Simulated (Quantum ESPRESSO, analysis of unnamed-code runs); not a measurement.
# MgO (Fm-3m):V_O, the line between charges +2/+1 (Quantum ESPRESSO), part 2 of 2

How strongly does a change of charge (+2/+1) at V_O couple to the lattice of MgO (Fm-3m)? Model: a cell of 32 host atoms with 1 O taken out.

Quantum ESPRESSO 7.5; Quantum ESPRESSO plane-wave DFT, PBEsol, GBRV 1.5 PBEsol potentials; two charge states of a defect supercell and the line between their minima.

So far: Starting point; Relaxation at charge +2.

## Step 3: Relaxation at charge +1

Level of this step: Quantum ESPRESSO plane-wave DFT, PBEsol, GBRV 1.5 PBEsol potentials; relaxation of all atoms of a defect supercell at fixed charge in a uniform background (Quantum ESPRESSO).

The state with one electron more starts from the ideal cell with other random displacements.

pw.in reads:

```
&CONTROL
  calculation = 'relax'
  prefix = 'pwscf'
  outdir = './tmp'
  pseudo_dir = './pseudo'
  tprnfor = .true.
  disk_io = 'low'
  nstep = 90
  forc_conv_thr = 0.00047
  etot_conv_thr = 0.0001
/
&SYSTEM
  ibrav = 0
  nat = 31
  ntyp = 2
  ecutwfc = 45
  ecutrho = 360
  nbnd = 133
  occupations = 'smearing'
  smearing = 'fd'
  degauss = 0.00073499
  nspin = 2
  starting_magnetization(1) = 0.05
  starting_magnetization(2) = 0.0833
  tot_magnetization = 1
  tot_charge = 1
  nosym = .true.
/
&ELECTRONS
  conv_thr = 3d-08
  electron_maxstep = 100
  mixing_beta = 0.3
/
&IONS
  ion_dynamics = 'bfgs'
/
ATOMIC_SPECIES
Mg    24.3050 mg_pbesol_v1.4.uspp.F.UPF
O     15.9990 o_pbesol_v1.2.uspp.F.UPF
CELL_PARAMETERS angstrom
  -4.2148802397    4.2148802397    4.2148802397
   4.2148802397   -4.2148802397    4.2148802397
   4.2148802397    4.2148802397   -4.2148802397
ATOMIC_POSITIONS crystal
Mg     0.0010284684    0.0029102405    0.0018625561
Mg    -0.0023871213    0.2446989644    0.7483198576
[... 3 atom lines left out ...]
Mg     0.2508835351    0.2509360709    0.4993196668
Mg     0.2480197709    0.5007842328    0.2490857957
[... 2 atom lines left out ...]
Mg     0.4987372627    0.2499478573    0.2491072311
[... 1 atom line left out ...]
Mg     0.4983994422    0.7431053850    0.7477188702
[... 2 atom lines left out ...]
Mg     0.7493954967    0.5020779788    0.7524482942
Mg     0.7502196405    0.7516703674    0.4979803353
[... 14 atom lines left out ...]
O      0.7497700609    0.7495023950   -0.0008066266
K_POINTS gamma
```

Launch:

```bash
$ OMP_NUM_THREADS=1 mpirun -n 4 pw.x -in pw.in > pw.out
```

The log of the run:

```text
[shortened: banners, details of potentials and solvers, and blank lines are left out]
[banner, memory and clock lines left out]
     gamma-point specific algorithms are used
     bravais-lattice index     =            0
     lattice parameter (alat)  =      13.7957  a.u.
     unit-cell volume          =    2021.2141 (a.u.)^3
     number of atoms/cell      =           31
     number of atomic types    =            2
     number of electrons       =       249.00 (up: 125.00, down: 124.00)
     number of Kohn-Sham states=          133
     kinetic-energy cutoff     =      45.0000  Ry
     charge density cutoff     =     360.0000  Ry
     scf convergence threshold =      3.0E-08
     mixing beta               =       0.3000
     number of iterations used =            8  plain     mixing
     energy convergence thresh.=      1.0E-04
     force convergence thresh. =      4.7E-04
     Exchange-correlation= SLA  PW   PSX  PSC
                           (   1   4  10   8   0   0   0)
     nstep                     =           90
     crystal axes: (cart. coord. in units of alat)
               a(1) = (  -0.577350   0.577350   0.577350 )
               a(2) = (   0.577350  -0.577350   0.577350 )
               a(3) = (   0.577350   0.577350  -0.577350 )
     PseudoPot. # 1 for Mg read from file:
     mg_pbesol_v1.4.uspp.F.UPF
     Pseudo is Ultrasoft, Zval = 10.0
[...]
PseudoPot. # 2 for O  read from file:
     o_pbesol_v1.2.uspp.F.UPF
     Pseudo is Ultrasoft + core correction, Zval =  6.0
[...]
atomic species   valence    mass     pseudopotential
     Mg               10.00    24.30500     Mg( 1.00)
[...]
number of bfgs steps    =   8
     energy             old  =   -2489.8438136495 Ry
     energy             new  =   -2489.8438233945 Ry
     CASE: energy            _new < energy            _old
     new trust radius        =       0.0024920834 bohr
[...]
ATOMIC_POSITIONS (crystal)
Mg              -0.0004925177       -0.0004001411       -0.0012582510
[...]
Self-consistent Calculation
     iteration #  1     ecut=    45.00 Ry     beta= 0.30
     total energy              =   -2489.84383195 Ry
     estimated scf accuracy    <       0.00000394 Ry
     total magnetization       =     1.00 Bohr mag/cell
[...]
iteration #  6     ecut=    45.00 Ry     beta= 0.30
[...]
k = 0.0000 0.0000 0.0000 (  5093 PWs)   bands (ev):
   -64.5039 -64.5024 -64.5017 -64.5015 -64.5013 -64.5009 -64.4416 -64.4391
[...]
k = 0.0000 0.0000 0.0000 (  5093 PWs)   bands (ev):
   -64.4940 -64.4925 -64.4918 -64.4916 -64.4914 -64.4910 -64.4387 -64.4362
[...]
the spin up/dw Fermi energies are    11.7440    9.1990 ev
!    total energy              =   -2489.84383184 Ry
     estimated scf accuracy    <          1.5E-10 Ry
[...]
total magnetization       =     1.00 Bohr mag/cell
     absolute magnetization    =     1.05 Bohr mag/cell
     convergence has been achieved in   6 iterations
     Forces acting on atoms (cartesian axes, Ry/au):
     atom    1 type  1   force =     0.00005194    0.00004224   -0.00001395
[...]
Total force =     0.000876     Total SCF correction =     0.000038
[...]
bfgs converged in  10 scf cycles and   9 bfgs steps
[...]
End of BFGS Geometry Optimization
     Final energy             =   -2489.8438318358 Ry
[...]
ATOMIC_POSITIONS (crystal)
Mg              -0.0004925177       -0.0004001411       -0.0012582510
```

Step by step:

| step | energy less that of the first step (eV) |
| --- | --- |
| 0 | 0.0000 |
| 1 | -0.4529 |
| 2 | -0.6930 |
| 3 | -0.7310 |
| 4 | -0.7341 |
| 5 | -0.7371 |
| 6 | -0.7390 |
| 7 | -0.7391 |
| 8 | -0.7392 |
| 9 | -0.7393 |

The atoms that moved most (Å):

| atom | dx | dy | dz | length |
| --- | --- | --- | --- | --- |
| Mg12 | 0.123 | -0.018 | 0.028 | 0.128 |
| Mg6 | -0.003 | -0.003 | -0.105 | 0.105 |
| Mg10 | -0.103 | 0.003 | 0.003 | 0.103 |
| Mg15 | -0.026 | 0.092 | 0.006 | 0.096 |
| Mg7 | -0.012 | -0.087 | 0.003 | 0.088 |
| Mg16 | -0.003 | 0.009 | 0.081 | 0.082 |
| O24 | -0.043 | 0.034 | 0.005 | 0.055 |
| O22 | 0.033 | 0.024 | -0.023 | 0.047 |

The relaxed structure:

```
CELL_PARAMETERS angstrom
-4.21488 4.21488 4.21488
4.21488 -4.21488 4.21488
4.21488 4.21488 -4.21488
ATOMIC_POSITIONS crystal
Mg 0.99951 0.99960 0.99874
Mg 0.99961 0.24955 0.74873
Mg 0.99951 0.49955 0.49876
Mg 0.99955 0.74962 0.24884
Mg 0.24953 0.99957 0.74878
Mg 0.23809 0.23812 0.49869
Mg 0.23809 0.49966 0.23732
Mg 0.24950 0.74962 0.99876
Mg 0.49959 0.99968 0.49873
Mg 0.49954 0.23814 0.23729
Mg 0.49952 0.49961 0.99874
Mg 0.49950 0.76103 0.76018
Mg 0.74949 0.99955 0.24871
Mg 0.74956 0.24961 0.99873
Mg 0.76106 0.49968 0.76030
Mg 0.76092 0.76100 0.49872
O 0.99957 0.99955 0.49877
O 0.00354 0.25161 0.25073
O 0.99960 0.49966 0.99883
O 0.99544 0.74754 0.74676
O 0.25160 0.00376 0.25084
O 0.25157 0.25165 0.00287
O 0.25156 0.49951 0.74666
O 0.25163 0.74754 0.49880
O 0.49949 0.99957 0.99872
O 0.49964 0.25172 0.74674
O 0.49950 0.74760 0.25072
O 0.74745 0.99541 0.74665
O 0.74756 0.25164 0.49878
O 0.74742 0.49956 0.25083
O 0.74753 0.74763 0.99480
```

Levels next to the filling edge at the end (bands from 1, the run's own zero):

| spin | band | energy (eV) | filled by count |
| --- | --- | --- | --- |
| up | 121 | 6.894 | yes |
| up | 122 | 7.335 | yes |
| up | 123 | 7.335 | yes |
| up | 124 | 7.335 | yes |
| up | 125 | 9.021 | yes |
| up | 126 | 13.109 | no |
| up | 127 | 14.252 | no |
| up | 128 | 14.255 | no |
| up | 129 | 14.255 | no |
| up | 130 | 16.406 | no |
| down | 120 | 6.908 | yes |
| down | 121 | 6.908 | yes |
| down | 122 | 7.353 | yes |
| down | 123 | 7.353 | yes |
| down | 124 | 7.354 | yes |
| down | 125 | 10.256 | no |
| down | 126 | 13.479 | no |
| down | 127 | 14.952 | no |
| down | 128 | 14.954 | no |
| down | 129 | 14.954 | no |

From the first step to the last the energy fell by 0.739 eV, and the largest move was 0.13 Å (Mg12).

## Step 4: Single points along the line

The straight line between the two minima reduces the change of structure to one coordinate; points past both ends test how harmonic the wells are.

R(λ) = R₀ + λ (R₁ − R₀), centre of mass held: λ = 0 is the minimum of charge +1, λ = 1 that of charge +2. One of the runs, charge +2 at λ = 0:

pw.in reads:

```
&CONTROL
  calculation = 'scf'
  prefix = 'pwscf'
  outdir = './tmp'
  pseudo_dir = './pseudo'
  tprnfor = .true.
  disk_io = 'low'
/
&SYSTEM
  ibrav = 0
  nat = 31
  ntyp = 2
  ecutwfc = 45
  ecutrho = 360
  nbnd = 132
  occupations = 'smearing'
  smearing = 'fd'
  degauss = 0.00073499
  tot_charge = 2
  nosym = .true.
/
&ELECTRONS
  conv_thr = 3d-08
  electron_maxstep = 100
  mixing_beta = 0.5
  startingpot = 'file'
  startingwfc = 'file'
/
ATOMIC_SPECIES
Mg    24.3050 mg_pbesol_v1.4.uspp.F.UPF
O     15.9990 o_pbesol_v1.2.uspp.F.UPF
CELL_PARAMETERS angstrom
  -4.2148802397    4.2148802397    4.2148802397
   4.2148802397   -4.2148802397    4.2148802397
   4.2148802397    4.2148802397   -4.2148802397
ATOMIC_POSITIONS crystal
Mg    -0.0004925177   -0.0004001411   -0.0012582510
Mg    -0.0003915053    0.2495494656    0.7487340942
[... 3 atom lines left out ...]
Mg     0.2380869697    0.2381161480    0.4986944719
Mg     0.2380903541    0.4996635981    0.2373191365
[... 2 atom lines left out ...]
Mg     0.4995435601    0.2381428148    0.2372867297
[... 1 atom line left out ...]
Mg     0.4994950723    0.7610257653    0.7601830089
[... 2 atom lines left out ...]
Mg     0.7610639269    0.4996771609    0.7603019577
Mg     0.7609190812    0.7609977826    0.4987161149
[... 14 atom lines left out ...]
O      0.7475289177    0.7476322580   -0.0052033857
K_POINTS gamma
```

The log of the run:

```text
[shortened: banners, details of potentials and solvers, and blank lines are left out]
[banner, memory and clock lines left out]
     gamma-point specific algorithms are used
     bravais-lattice index     =            0
     lattice parameter (alat)  =      13.7957  a.u.
     unit-cell volume          =    2021.2141 (a.u.)^3
     number of atoms/cell      =           31
     number of atomic types    =            2
     number of electrons       =       248.00
     number of Kohn-Sham states=          132
     kinetic-energy cutoff     =      45.0000  Ry
     charge density cutoff     =     360.0000  Ry
     scf convergence threshold =      3.0E-08
     mixing beta               =       0.5000
     number of iterations used =            8  plain     mixing
     Exchange-correlation= SLA  PW   PSX  PSC
                           (   1   4  10   8   0   0   0)
     crystal axes: (cart. coord. in units of alat)
               a(1) = (  -0.577350   0.577350   0.577350 )
[...]
Check: negative core charge=   -0.000002
     The initial density is read from file :
     ./tmp/pwscf.save/charge-density
     Self-consistent Calculation
     iteration #  1     ecut=    45.00 Ry     beta= 0.50
     total energy              =   -2487.03155144 Ry
     estimated scf accuracy    <      20.98157940 Ry
     iteration #  2     ecut=    45.00 Ry     beta= 0.50
[...]
total energy              =   -2490.49518483 Ry
     estimated scf accuracy    <       0.00000003 Ry
     iteration # 12     ecut=    45.00 Ry     beta= 0.50
[...]
k = 0.0000 0.0000 0.0000 (  5093 PWs)   bands (ev):
   -64.6294 -64.6281 -64.6271 -64.6270 -64.6267 -64.6262 -64.2142 -64.2115
[...]
the Fermi energy is     8.0608 ev
!    total energy              =   -2490.49518483 Ry
     estimated scf accuracy    <          1.5E-09 Ry
[...]
convergence has been achieved in  12 iterations
     Forces acting on atoms (cartesian axes, Ry/au):
     atom    1 type  1   force =     0.00005727    0.00004973   -0.00001792
[...]
Total force =     0.146418     Total SCF correction =     0.000090
```

Energies over each state's relaxed minimum (eV):

| λ | Q (amu½ Å) | charge +2 | charge +1 |
| --- | --- | --- | --- |
| -0.4 | -0.344 | 0.6717 | 0.0515 |
| 0 | 0.000 | 0.3468 | 0.0000 |
| 0.5 | 0.430 | 0.0881 | 0.0798 |
| 1 | 0.861 | 0.0000 | 0.3207 |
| 1.4 | 1.205 | 0.0580 | 0.6303 |

## Step 5: Configuration-coordinate diagram

Each curve is fitted by a parabola E = ½ Ω² Q² through its minimum; S = relaxation energy / ħΩ.

ΔQ = 0.861 amu½ Å, ΔR = 0.182 Å, modal mass 22.5 amu.

| state | ħΩ (meV) | relaxation energy (eV) | S | largest miss (meV) |
| --- | --- | --- | --- | --- |
| charge +2 | 62.3 | 0.347 | 5.57 | 3.0 |
| charge +1 | 60.2 | 0.321 | 5.32 | 0.7 |

## Step 6: What came out

| Item | Value |
| --- | --- |
| ΔQ | 0.86 amu½ Å |
| relaxation energy of charge plus 2 | 0.35 eV |
| relaxation energy of charge plus 1 | 0.32 eV |
| Huang–Rhys factor of charge plus 1 | 5.3 |

The change of charge moves the atoms by ΔQ = 0.86 amu½ Å, and the cell's lattice takes up 0.35 eV (charge +2) and 0.32 eV (charge +1). From the minimum of charge +1 to that of charge +2 the largest moves are about 0.07 Å, by 6 Mg atoms, 2.2 Å from the defect's centre. These are differences at fixed charge from uncorrected cell energies; ions beyond the cell can't answer, so in an ionic host they are too small. No level is placed here, since that needs the host's edges and a correction. Limits: one start from small random displacements, which can miss a deeper distorted minimum; one cell of 31 atoms at the zone centre, images 7.3 Å apart; that one point can miss the host's band edges, so a level near an edge may be bound by the sampling alone; PBEsol makes the gap too small and tends to spread out bound carriers.

[Logs are printed without paths, hosts, clocks, repeated set-up lines and the standing remarks that a program may print on its own settings, such as how far it seeks lower states.]

[Hosts, paths, dates, database ids (printed as entryN), source tags and the programs' standing remarks are cut or masked in the printed files.]
